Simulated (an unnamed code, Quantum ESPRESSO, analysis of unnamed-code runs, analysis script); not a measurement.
Records of electronic-structure calculations.

**Where H_i puts its levels in BN (P6_3mc) (Quantum ESPRESSO)**

The cell holds 129 atoms: 64 B, 64 N and 1 H. Cell: a = 12.088 Å, b = 12.088 Å, c = 9.757 Å, α = 126.2°, β = 126.2°, γ = 92.6°. It derives from BN (space group P6_3mc). Nearest the centre at fractional (0.047, 0.047, 0.000): H129 at 0.93 Å, N58 at 1.65 Å, N11 at 1.65 Å, B67 at 1.67 Å, N9 at 1.67 Å, B116 at 1.67 Å, B1 at 1.72 Å, N13 at 1.95 Å. The cell carries charge +1.

```
method                                                                                                      : Quantum ESPRESSO plane-wave DFT, LDA, GBRV 1.5 LDA potentials; relaxation of all atoms of a defect supercell at fixed charge in a uniform background (and 2 further levels or steps)
program                                                                                                     : Quantum ESPRESSO 7.5 and analysis script
settings of one run                                                                                         : k points one point (1/4, 1/4, 1/4), cutoff 544.228 eV, 260 bands, valence B: 3.0, N: 5.0, H: 1.0 e, potential kinds B: us, N: us, H: us, LDA form PZ81, twin task dl-afa0f0f0814f1cf1, cell from the host's, relaxed in a run of its own
cost                                                                                                        : 3 runs, 62 min in all on 2 MPI ranks of Arm Neoverse V1, shared host (the runs of this entry)
notes                                                                                                       : The cell carries charge +1 in a uniform background. Limits: one k-point off the zone centre stands for the whole zone; LDA makes the gap too small and tends to spread out bound carriers.
gap of the host                                                                                             : 4.99 eV
level (plus 1/0)                                                                                            : 2.88 eV above the valence top
level (0/minus 1)                                                                                           : 2.94 eV above the valence top
formation energy at charge plus 1, Fermi level at the valence top, the exchanged atoms from their elements  : 1.99 eV
formation energy at charge 0, Fermi level at the valence top, the exchanged atoms from their elements       : 4.87 eV
formation energy at charge minus 1, Fermi level at the valence top, the exchanged atoms from their elements : 7.81 eV
```

With Quantum ESPRESSO, H_i has (+1/0) at 2.88 and (0/−1) at 2.94 eV above the valence top, in a gap of 4.99 eV (charges −1 to +1 were run). The largest correction, 0.314 eV at charge +1, is 0.342 eV from the point charge and -0.028 eV from the shift.

[Logs are printed without paths, hosts, clocks, repeated set-up lines and the standing remarks that a program may print on its own settings, such as how far it seeks lower states.]

[Hosts, paths, dates, database ids (printed as entryN), source tags and the programs' standing remarks are cut or masked in the printed files.]
